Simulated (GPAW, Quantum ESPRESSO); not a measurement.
# S K ELNES/XANES of BeS (F-43m) from DFT, part 3 of 4

Aim: the S K edge of BeS (F-43m) by two routes, a Lanczos recursion (XSpectra) and a sum over empty bands (GPAW), to see which features are robust.

Quantum ESPRESSO 7.5 and GPAW 26.7.0; core-hole supercells, plane-wave PAW LDA.

So far. Step 8 (Spectrum with FCH, S atom 1 (Quantum ESPRESSO)): The hole costs E(hole) − E(ground) = 2467.72 eV, and the lowest empty level of the hole cell lies at 8.07 eV, which puts the zero at 2475.79 eV. One term is added: -16.82 eV, since the hole is spin-paired here and a spin-polarised one costs that much less in the free atom (computed apart). The photon energy is then 2458.97 eV.

The database entry behind the starting cell differs from later determinations by our own check (0.1 to 0.3 % short, probably kX units), so it need not match the best structure at ambient conditions.

## 9. Another broadening

Level of this step: X-ray absorption near-edge structure, plane-wave PAW LDA, one-electron final states by a Lanczos continued fraction (Quantum ESPRESSO).

The final state's lifetime shortens with energy, so measured features broaden above the edge; the saved Lanczos coefficients are redrawn with a width that grows.

Input file xspectra_plot.in:

```
&input_xspectra
   calculation='xanes_dipole', edge='K'
   prefix='x', outdir='tmp', xiabs=1, xe0=6.6367
   xonly_plot=.true., x_save_file='xanes.sav'
   xniter=3000, xcheck_conv=20, xerror=0.005
   xcoordcrys=.false., xepsilon(1)=1, xepsilon(2)=0, xepsilon(3)=0
/
&plot
   xnepoint=413, xemin=-10, xemax=45, terminator=.true., cut_occ_states=.true.
   gamma_mode='variable', gamma_energy(1)=4, gamma_energy(2)=25, gamma_value(1)=0.3, gamma_value(2)=2.5
/
&pseudos
   filecore='../S.wfc'
/
&cut_occ
   cut_desmooth=0.1, cut_stepl=0.05, cut_stepu=0.05, cut_ierror=1e-5
/
5 4 5 0 0 0
```

Run with:

```bash
$ OMP_NUM_THREADS=1 xspectra.x -in xspectra_plot.in > xspectra_plot.out
```

Numbers of over 12 decimals in the logs are rounded to 6 here.

What it wrote:

```text
     [... banner and references ...]
Reading input_file
     -------------------------------------------------------------------------

     calculation: xanes_dipole

     xonly_plot: TRUE
        => only the spectrum plot

     main plot parameters:
        cut_occ_states: TRUE
        gamma_mode:  variable
        -> first, constant up to point ( 4.00, 0.30) [eV]
        -> then, linear up to point (25.00, 2.50) [eV]
        -> finally, constant up to xemax
        xemin [eV]: -10.00
        xemax [eV]:  45.00
        xnepoint:  413
[...]
xemin [eV]: -10.00
        xemax [eV]:  45.00
        xnepoint:  413
        energy-dependent broadening parameter:
         -> first, constant up to point ( 4.00, 0.30) [eV]
         -> then, linear up to point (25.00, 2.50) [eV]
         -> finally, constant up to xemax
        Core level energy [eV]:  -2472.
         (from electron binding energy of neutral atoms in X-ray data booklet)

     Cross-section successfully written in xanes.dat

     -------------------------------------------------------------------------
                                END JOB XSpectra
     -------------------------------------------------------------------------
[key lines of the parts left out:]
Fermi level [eV]:   5.2055
```

Wall time 3 s (1 MPI rank of Arm Neoverse V2, shared host); peak memory 0.05 GiB.

With a Lorentzian half width 0.3 eV up to 4 eV, rising linearly to 2.5 eV at 25 eV (counted from xe0, 1.4 eV below the zero used here), the maxima are 3.7 eV (1.86) and 13.5 eV (0.98).

## 10. Supercell with XCH, S atom 1 (Quantum ESPRESSO)

The holes are 5.9 Å apart. The excited electron is kept in the cell, where it fills the lowest empty states and screens the hole.

Changed against the first core-hole run: core hole to XCH.

Input file scf.in:

```
&control
   calculation='scf', prefix='x', pseudo_dir='../pp', outdir='tmp', tprnfor=.true.
/
&system
   ibrav=0, nat=12, ntyp=3, nbnd=30
   ecutwfc=44, ecutrho=250
   occupations='smearing', smearing='gaussian', degauss=0.003
/
&electrons
   conv_thr=1.2e-07, electron_maxstep=120
   mixing_beta=0.5
/
ATOMIC_SPECIES
S0 1.0 S.lda-nl-kjpaw-1sch.UPF
S 1.0 S.lda-nl-kjpaw.UPF
Be 1.0 Be.lda-n-kjpaw.UPF
CELL_PARAMETERS angstrom
  2.42500000 4.85000000 2.42500000
  2.42500000 -4.85000000 2.42500000
  2.42500000 -2.42500000 -4.85000000
ATOMIC_POSITIONS crystal
S0   0.12500000 0.37500000 0.00000000
S    0.79166667 0.37500000 0.33333333
S    0.62500000 0.87500000 0.00000000
S    0.45833333 0.37500000 0.66666667
S    0.29166667 0.87500000 0.33333333
S    0.95833333 0.87500000 0.66666667
Be   0.00000000 0.00000000 0.00000000
Be   0.66666667 0.00000000 0.33333333
Be   0.50000000 0.50000000 0.00000000
Be   0.33333333 0.00000000 0.66666667
Be   0.16666667 0.50000000 0.33333333
Be   0.83333333 0.50000000 0.66666667
K_POINTS automatic
4 3 4 0 0 0
```

Run with:

```bash
$ OMP_NUM_THREADS=1 mpirun --oversubscribe --bind-to none -np 4 pw.x -nk 4 -in scf.in > scf.out
```

What it wrote:

```text
     [... banner and references ...]
[banner, memory and clock lines left out]
using ibrav=0 with symmetry is DISCOURAGED, use correct ibrav instead

     G-vector sticks info

     bravais-lattice index     =            0
     lattice parameter (alat)  =      11.2250  a.u.
     unit-cell volume          =    1154.8168 (a.u.)^3
     number of atoms/cell      =           12
     number of atomic types    =            3
     number of electrons       =        49.00
     number of Kohn-Sham states=           30
     kinetic-energy cutoff     =      44.0000  Ry
     charge density cutoff     =     250.0000  Ry
     scf convergence threshold =      1.2E-07
     mixing beta               =       0.5000
     number of iterations used =            8  plain     mixing
     Exchange-correlation= SLA  PZ   NOGX NOGC
                           (   1   1   0   0   0   0   0)

     celldm(1)=  11.224997  celldm(2)=   0.000000  celldm(3)=   0.000000
     celldm(4)=   0.000000  celldm(5)=   0.000000  celldm(6)=   0.000000

     crystal axes: (cart. coord. in units of alat)
               a(1) = (   0.408248   0.816497   0.408248 )
               a(2) = (   0.408248  -0.816497   0.408248 )
               a(3) = (   0.408248  -0.408248  -0.816497 )

     reciprocal axes: (cart. coord. in units 2 pi/alat)
               b(1) = (  1.020621  0.612372  0.204124 )
               b(2) = (  0.612372 -0.612372  0.612372 )
               b(3) = (  0.816497  0.000000 -0.816497 )

     ../pp/S.lda-nl-kjpaw-1sch.UPF
     Pseudo is Projector augmented-wave + core cor, Zval =  7.0
     Shape of augmentation charge: PSQ
     Using radial grid of 1151 points,  4 beta functions with:
[...]
total energy              =    -422.47573273 Ry
     estimated scf accuracy    <       0.00000039 Ry

     iteration #  8     ecut=    44.00 Ry     beta= 0.50
     Davidson diagonalization with overlap
     ethr =  7.91E-10,  avg # of iterations =  6.7

     End of self-consistent calculation

          k = 0.0000 0.0000 0.0000 (  5695 PWs)   bands (ev):

   -11.0868  -7.9103  -6.6598  -6.3729  -6.2306  -6.2115  -1.5786  -1.3213
    -1.1695   0.3457   0.3957   0.6641   1.1399   1.4646   1.7928   1.8568
     2.6969   2.8440   3.4246   3.6500   3.7709   4.9495   5.0583   5.0755
     9.3990   9.9196   9.9354  10.4752  10.4902  10.5740

     [... bands of 16 further k-points ...]

     the Fermi energy is     8.8873 ev

!    total energy              =    -422.47573315 Ry
     total all-electron energy =     -4770.258402 Ry
     estimated scf accuracy    <       0.00000008 Ry
     smearing contrib. (-TS)   =      -0.00041717 Ry
     internal energy E=F+TS    =    -422.47531598 Ry

     The total energy is F=E-TS. E is the sum of the following terms:
     one-electron contribution =      16.97483567 Ry
     hartree contribution      =      17.53276785 Ry
     xc contribution           =     -41.39908599 Ry
     ewald contribution        =    -139.28611819 Ry
     one-center paw contrib.   =    -276.29771531 Ry

     convergence has been achieved in   8 iterations

     Forces acting on atoms (cartesian axes, Ry/au):

     atom    1 type  1   force =    -0.00105990    0.00014684   -0.00105990
     atom    2 type  2   force =    -0.00120022    0.00159414   -0.00160065
     atom    3 type  2   force =    -0.00018025   -0.00171746   -0.00018025
[...]
atom   11 type  3   force =     0.02540131   -0.02695308   -0.02093946
     atom   12 type  3   force =    -0.02093946   -0.02695308    0.02540131

     Total force =     0.091255     Total SCF correction =     0.000212

     XML data file, charge density, pseudopotentials, collected wavefunctions
```

Run time: 20 s. Hardware: 4 MPI ranks; peak memory 0.13 GiB.

Energy with the hole: -64902.672 eV, cores included.

## 11. Excitation energy, S atom 1 (Quantum ESPRESSO)

With the excited electron kept in the cell the system stays neutral, and the energy difference is an excitation energy by itself. In a small cell that electron takes up a good share of the lowest empty band, or all of one, which shifts the value from the true onset.

The total-energy difference is 2476.45 eV. With the free-atom term of -16.82 eV for this edge, the photon energy is 2459.62 eV.

## 12. Ground state of the crystal (GPAW)

The second program starts from its own ground state, on the same cell and functional.

Input file scf.py:

```python
import numpy as np
from ase import Atoms
from ase.parallel import parprint, paropen
from gpaw import GPAW, PW, FermiDirac, Mixer, MixerDif, setup_paths
from gpaw.test import gen
setup_paths.insert(0, '.')
gen('S', name='nch1s', xcname='LDA', corehole=(1, 0, 0), write_xml=True)
from gpaw.mpi import world
world.barrier()

atoms = Atoms('SBe',
    cell=[[0, 2.425, 2.425],
     [2.425, 0, 2.425],
     [2.425, 2.425, 0]],
    scaled_positions=[[0.75, 0.75, 0.75],
     [0, 0, 0]],
    pbc=True)
atoms.calc = calc = GPAW(legacy_gpaw=True, mode=PW(500), xc='LDA', setups={0: 'nch1s'},
    kpts={'size': (9, 9, 9), 'gamma': True}, occupations=FermiDirac(0.05),
    charge=0, mixer=Mixer(0.1, 5, 50), maxiter=150,
    convergence={'density': 0.0001}, txt='scf.txt')
energy = atoms.get_potential_energy() + calc.get_reference_energy()
ef = calc.get_fermi_level()
out = dict(energy=energy, fermi=ef, forces=atoms.get_forces().tolist())
parprint(f'all-electron energy {energy:.4f} eV, Fermi level {ef:.4f} eV')
ev = np.array([[calc.get_eigenvalues(k, s) for k in range(len(calc.get_ibz_k_points()))] for s in range(calc.get_number_of_spins())])
out['homo'], out['lumo'], out['counts'] = ev[ev < ef].max(), ev[ev > ef].min(), sorted(set((ev < ef).sum((0, 2)).tolist()))
out['filled'] = (ev[:, 0] < ef).sum(1).tolist()
import json
with paropen('out.json', 'w') as f:
    json.dump(out, f)
```

Run with:

```bash
$ OMP_NUM_THREADS=1 mpirun -n 4 gpaw python scf.py
```

What it wrote:

```text
Input parameters:
  convergence: {density: 0.0001}
  kpts: {gamma: True,
         size: (9, 9, 9)}
  maxiter: 150
  mixer: {backend: pulay,
          beta: 0.1,
          method: separate,
          nmaxold: 5,
          weight: 50}
  mode: {ecut: 500.0,
         name: pw}
  occupations: {fixmagmom: False,
                name: fermi-dirac,
                width: 0.05}
  setups: {0: nch1s}

Initialize ...

[...]
--------------------------------
3s(2) :    -0.634959     1.191395
*s    :     0.365041
3p(4) :    -0.261139     0.997058
*p    :     0.738861
*d    :     0.000000
--------------------------------

Diagonalizing with gridspacing h=0.050

state   all-electron     PAW
-------------------------------
3s:      -0.634959    -0.635587
3p:      -0.261139    -0.261554
*d:                    0.043150
*f:                    0.074695
-------------------------------
all-electron energy -11228.8745 eV, Fermi level 5.7792 eV
[key lines of the parts left out:]
Converged after 11 iterations.
Dipole moment: (3.410736, 3.410736, 3.410736) |e|*Ang
Free energy:    -11.102154
Fermi level: 5.77916
```

The mesh shows a gap of 2.99 eV, so the hole is first treated in a charged cell, without the excited electron.

## 13. Spectrum without a core hole, S atom 1 (GPAW)

This cheap baseline ignores the attraction of the hole: it shows the absorber's empty states as they are in the ground state. The data set with a hole of occupation 0 only carries the core orbital.

Input file xas.py:

```python
import numpy as np
from ase import Atoms
from ase.parallel import parprint, paropen
from gpaw import GPAW, PW, FermiDirac, Mixer, MixerDif, setup_paths
from gpaw.test import gen
setup_paths.insert(0, '.')
gen('S', name='nch1s', xcname='LDA', corehole=(1, 0, 0), write_xml=True)
from gpaw.mpi import world
world.barrier()

atoms = Atoms('SBe',
    cell=[[0, 2.425, 2.425],
     [2.425, 0, 2.425],
     [2.425, 2.425, 0]],
    scaled_positions=[[0.75, 0.75, 0.75],
     [0, 0, 0]],
    pbc=True)
atoms.calc = calc = GPAW(legacy_gpaw=True, mode=PW(500), xc='LDA', setups={0: 'nch1s'},
    kpts={'size': (9, 9, 9), 'gamma': True}, occupations=FermiDirac(0.02),
    charge=0, mixer=Mixer(0.1, 5, 50), maxiter=150,
    convergence={'density': 0.0001}, txt='scf.txt')
energy = atoms.get_potential_energy() + calc.get_reference_energy()
ef = calc.get_fermi_level()
out = dict(energy=energy, fermi=ef, forces=atoms.get_forces().tolist())
parprint(f'all-electron energy {energy:.4f} eV, Fermi level {ef:.4f} eV')
ev = np.array([[calc.get_eigenvalues(k, s) for k in range(len(calc.get_ibz_k_points()))] for s in range(calc.get_number_of_spins())])
out['homo'], out['lumo'], out['counts'] = ev[ev < ef].max(), ev[ev > ef].min(), sorted(set((ev < ef).sum((0, 2)).tolist()))
out['filled'] = (ev[:, 0] < ef).sum(1).tolist()

from ase.units import Ha
from gpaw.xas import dipole_matrix_elements
nb = int(calc.get_number_of_electrons() / 2) + 20
top = nb
nscf = calc.fixed_density(kpts={'size': (8, 8, 8), 'gamma': True},
    convergence={'eigenstates': 1.0}, txt='nscf.txt')
nscf.diagonalize_full_hamiltonian(nbands=nb)
cell = atoms.cell.array
ops = [cell.T @ U.T @ np.linalg.inv(cell.T) for U in nscf.wfs.kd.symmetry.op_scc]
filled = [4]  # bands filled in the ground state, by spin
E = np.arange(-25, 34, 0.1)
fwhm = np.interp(E, [4, 25], [0.9, 3.5])
Y, X, zero, highest = 0, 0, 1e9, 1e9
for spin in range(nscf.get_number_of_spins()):
    wfs = nscf.wfs
    A = dipole_matrix_elements(wfs.setups[0])
    eps = np.zeros((wfs.kd.nibzkpts, nb))
    d = np.zeros((3, A.shape[1], wfs.kd.nibzkpts, nb), complex)
    for kpt in wfs.kpt_u:
        if kpt.s == spin and 0 in kpt.P_ani:
            eps[kpt.k] = kpt.eps_n * Ha
            d[:, :, kpt.k] = (kpt.weight * wfs.nspins / 2) ** 0.5 * np.inner(A, kpt.P_ani[0])
    world.sum(eps)
    world.sum(d)
    T = np.einsum('amkn,bmkn->abkn', d, d.conj()).real
    T = sum(np.einsum('ai,ijkn,bj->abkn', R, T, R) for R in ops) / len(ops)
    empty = np.ones_like(eps, bool) & (np.arange(nb) >= filled[spin])
    zero, highest = min(zero, eps[empty].min()), min(highest, eps[:, top - 1].min())
    lines = [(eps, T, empty)] if spin == 0 else lines + [(eps, T, empty)]
for eps, T, empty in lines:
    f = np.einsum('aakn->akn', T).reshape(3, -1)
    x = eps.ravel() - zero
    w = np.interp(x, E, fwhm) / 2.35482
    g = np.exp(-0.5 * ((E[:, None] - x) / w) ** 2) / (w * (2 * np.pi) ** 0.5)
    Y = Y + (f * empty.ravel()) @ g.T
    X = X + (f * ~empty.ravel()) @ g.T
out.update(E=E.round(2).tolist(), xas=Y.tolist(), xes=X.tolist(), zero=zero, valid=highest - zero, nk=len(eps), nb=nb)
for i in range(0, len(E), 10):
    parprint(f'{E[i]:7.2f}', *(f'{v:10.3e}' for v in Y[:, i]))
import json
with paropen('out.json', 'w') as f:
    json.dump(out, f)
```

Run with:

```bash
$ OMP_NUM_THREADS=1 mpirun -n 4 gpaw python xas.py
```

What it wrote:

```text
Input parameters:
  convergence: {density: 0.0001}
  kpts: {gamma: True,
         size: (9, 9, 9)}
  maxiter: 150
  mixer: {backend: pulay,
          beta: 0.1,
          method: separate,
          nmaxold: 5,
          weight: 50}
  mode: {ecut: 500.0,
         name: pw}
  occupations: {fixmagmom: False,
                name: fermi-dirac,
                width: 0.02}
  setups: {0: nch1s}

Initialize ...

[...]
*p    :     0.738861
*d    :     0.000000
--------------------------------

Diagonalizing with gridspacing h=0.050

state   all-electron     PAW
-------------------------------
3s:      -0.634959    -0.635587
3p:      -0.261139    -0.261554
*d:                    0.043150
*f:                    0.074695
-------------------------------
all-electron energy -11228.8745 eV, Fermi level 5.6292 eV
[...]
32.00  2.329e-06  2.329e-06  2.329e-06
  33.00  2.013e-06  2.013e-06  2.013e-06
[key lines of the parts left out:]
Converged after 11 iterations.
Dipole moment: (3.410736, 3.410736, 3.410736) |e|*Ang
Free energy:    -11.102154
Fermi level: 5.62916
```

The S K spectrum, S atom 1, no core hole (energy from the lowest empty level; intensity scaled to a mean of 1 over the first 20 eV):

| E (eV) | intensity |
| --- | --- |
| -2.00 | 0.00 |
| -1.25 | 0.00 |
| -0.50 | 0.00 |
| 0.25 | 0.01 |
| 1.00 | 0.08 |
| 1.75 | 0.22 |
| 2.50 | 0.52 |
| 3.25 | 0.93 |
| 4.00 | 1.42 |
| 4.75 | 1.20 |
| 5.50 | 1.68 |
| 6.25 | 1.70 |
| 7.00 | 1.04 |
| 7.75 | 1.60 |
| 8.50 | 1.41 |
| 9.25 | 1.10 |
| 10.00 | 1.11 |
| 10.75 | 1.10 |
| 11.50 | 1.00 |
| 12.25 | 0.97 |
| 13.00 | 1.07 |
| 13.75 | 1.17 |
| 14.50 | 1.15 |
| 15.25 | 1.06 |
| 16.00 | 0.96 |
| 16.75 | 0.91 |
| 17.50 | 0.88 |
| 18.25 | 0.85 |
| 19.00 | 0.82 |
| 19.75 | 0.77 |
| 20.50 | 0.70 |
| 21.25 | 0.63 |
| 22.00 | 0.57 |
| 22.75 | 0.55 |
| 23.50 | 0.54 |
| 24.25 | 0.55 |
| 25.00 | 0.57 |
| 25.75 | 0.60 |
| 26.50 | 0.62 |
| 27.25 | 0.61 |
| 28.00 | 0.58 |
| 28.75 | 0.55 |
| 29.50 | 0.56 |
| 30.25 | 0.60 |
| 31.00 | 0.65 |

Main maxima below 24 eV (height): 4.0 eV (1.42), 5.9 eV (1.96), 7.9 eV (1.64) and 14.0 eV (1.17). 

The same matrix elements for filled bands give the S K emission of S atom 1 (ground-state approximation; energy from the lowest empty level, largest value 1):

| E (eV) | emission |
| --- | --- |
| -24.00 | 0.00 |
| -23.25 | 0.00 |
| -22.50 | 0.00 |
| -21.75 | 0.00 |
| -21.00 | 0.00 |
| -20.25 | 0.00 |
| -19.50 | 0.00 |
| -18.75 | 0.00 |
| -18.00 | 0.00 |
| -17.25 | 0.00 |
| -16.50 | 0.00 |
| -15.75 | 0.00 |
| -15.00 | 0.00 |
| -14.25 | 0.00 |
| -13.50 | 0.00 |
| -12.75 | 0.00 |
| -12.00 | 0.00 |
| -11.25 | 0.00 |
| -10.50 | 0.00 |
| -9.75 | 0.00 |
| -9.00 | 0.04 |
| -8.25 | 0.29 |
| -7.50 | 0.55 |
| -6.75 | 0.46 |
| -6.00 | 0.66 |
| -5.25 | 0.94 |
| -4.50 | 1.00 |
| -3.75 | 0.72 |
| -3.00 | 0.21 |
| -2.25 | 0.01 |
| -1.50 | 0.00 |
| -0.75 | 0.00 |
| 0.00 | 0.00 |
| 0.75 | 0.00 |
| 1.50 | 0.00 |
| 2.25 | 0.00 |
| 3.00 | 0.00 |

Emission maxima: -7.6 eV (0.56) and -4.6 eV (1.00).

## 14. Reference energy of the supercell (GPAW)

Total energies of two programs can't be mixed, so the cell and mesh of GPAW's hole run get a reference energy of their own.

scf.py, as its differences from that of step 12:

```diff
@@ -10,11 +10,21 @@
 
-atoms = Atoms('SBe',
-    cell=[[0, 2.425, 2.425],
-     [2.425, 0, 2.425],
-     [2.425, 2.425, 0]],
-    scaled_positions=[[0.75, 0.75, 0.75],
-     [0, 0, 0]],
+atoms = Atoms('S6Be6',
+    cell=[[2.425, 4.85, 2.425],
+     [2.425, -4.85, 2.425],
+     [2.425, -2.425, -4.85]],
+    scaled_positions=[[0.125, 0.375, 0],
+     [0.79166667, 0.375, 0.33333333],
+     [0.625, 0.875, 0],
+     [0.45833333, 0.375, 0.66666667],
+     [0.29166667, 0.875, 0.33333333],
+     [0.95833333, 0.875, 0.66666667],
+     [0, 0, 0],
+     [0.66666667, 0, 0.33333333],
+     [0.5, 0.5, 0],
+     [0.33333333, 0, 0.66666667],
+     [0.16666667, 0.5, 0.33333333],
+     [0.83333333, 0.5, 0.66666667]],
     pbc=True)
 atoms.calc = calc = GPAW(legacy_gpaw=True, mode=PW(500), xc='LDA', setups={0: 'nch1s'},
-    kpts={'size': (9, 9, 9), 'gamma': True}, occupations=FermiDirac(0.05),
+    kpts={'size': (4, 3, 4), 'gamma': True}, occupations=FermiDirac(0.02),
     charge=0, mixer=Mixer(0.1, 5, 50), maxiter=150,
```

Run with:

```bash
$ OMP_NUM_THREADS=1 mpirun -n 4 gpaw python scf.py
```

What it wrote:

```text
Input parameters:
  convergence: {density: 0.0001}
  kpts: {gamma: True,
         size: (4, 3, 4)}
  maxiter: 150
  mixer: {backend: pulay,
          beta: 0.1,
          method: separate,
          nmaxold: 5,
          weight: 50}
  mode: {ecut: 500.0,
         name: pw}
  occupations: {fixmagmom: False,
                name: fermi-dirac,
                width: 0.02}
  setups: {0: nch1s}

Initialize ...

[...]
--------------------------------
3s(2) :    -0.634959     1.191395
*s    :     0.365041
3p(4) :    -0.261139     0.997058
*p    :     0.738861
*d    :     0.000000
--------------------------------

Diagonalizing with gridspacing h=0.050

state   all-electron     PAW
-------------------------------
3s:      -0.634959    -0.635587
3p:      -0.261139    -0.261554
*d:                    0.043150
*f:                    0.074695
-------------------------------
all-electron energy -67373.2465 eV, Fermi level 5.5859 eV
[key lines of the parts left out:]
Converged after 17 iterations.
Dipole moment: (7.280477, -5.903265, 7.280477) |e|*Ang
Free energy:    -66.612198
Fermi level: 5.58591
```

Reference energy: -67373.246 eV with the cores included.

(Part 3 of 4 ends here.)

[Banner, clock and machine lines of the logs are left out without a mark of their own.]

[Logs are printed without paths, hosts, clocks, repeated set-up lines and the standing remarks that a program may print on its own settings, such as how far it seeks lower states.]

[Hosts, paths, dates, database ids (printed as entryN), source tags and the programs' standing remarks are cut or masked in the printed files.]

[Lists of maxima count a maximum above −3 eV only where it reaches 4 % of the highest in the window and stands out from its surroundings by 2 % of it (1.5 % where it reaches 55 %); shoulders and weaker maxima are passed over, and of the rest the first, up to two pre-edge ones and the few strongest are named.]
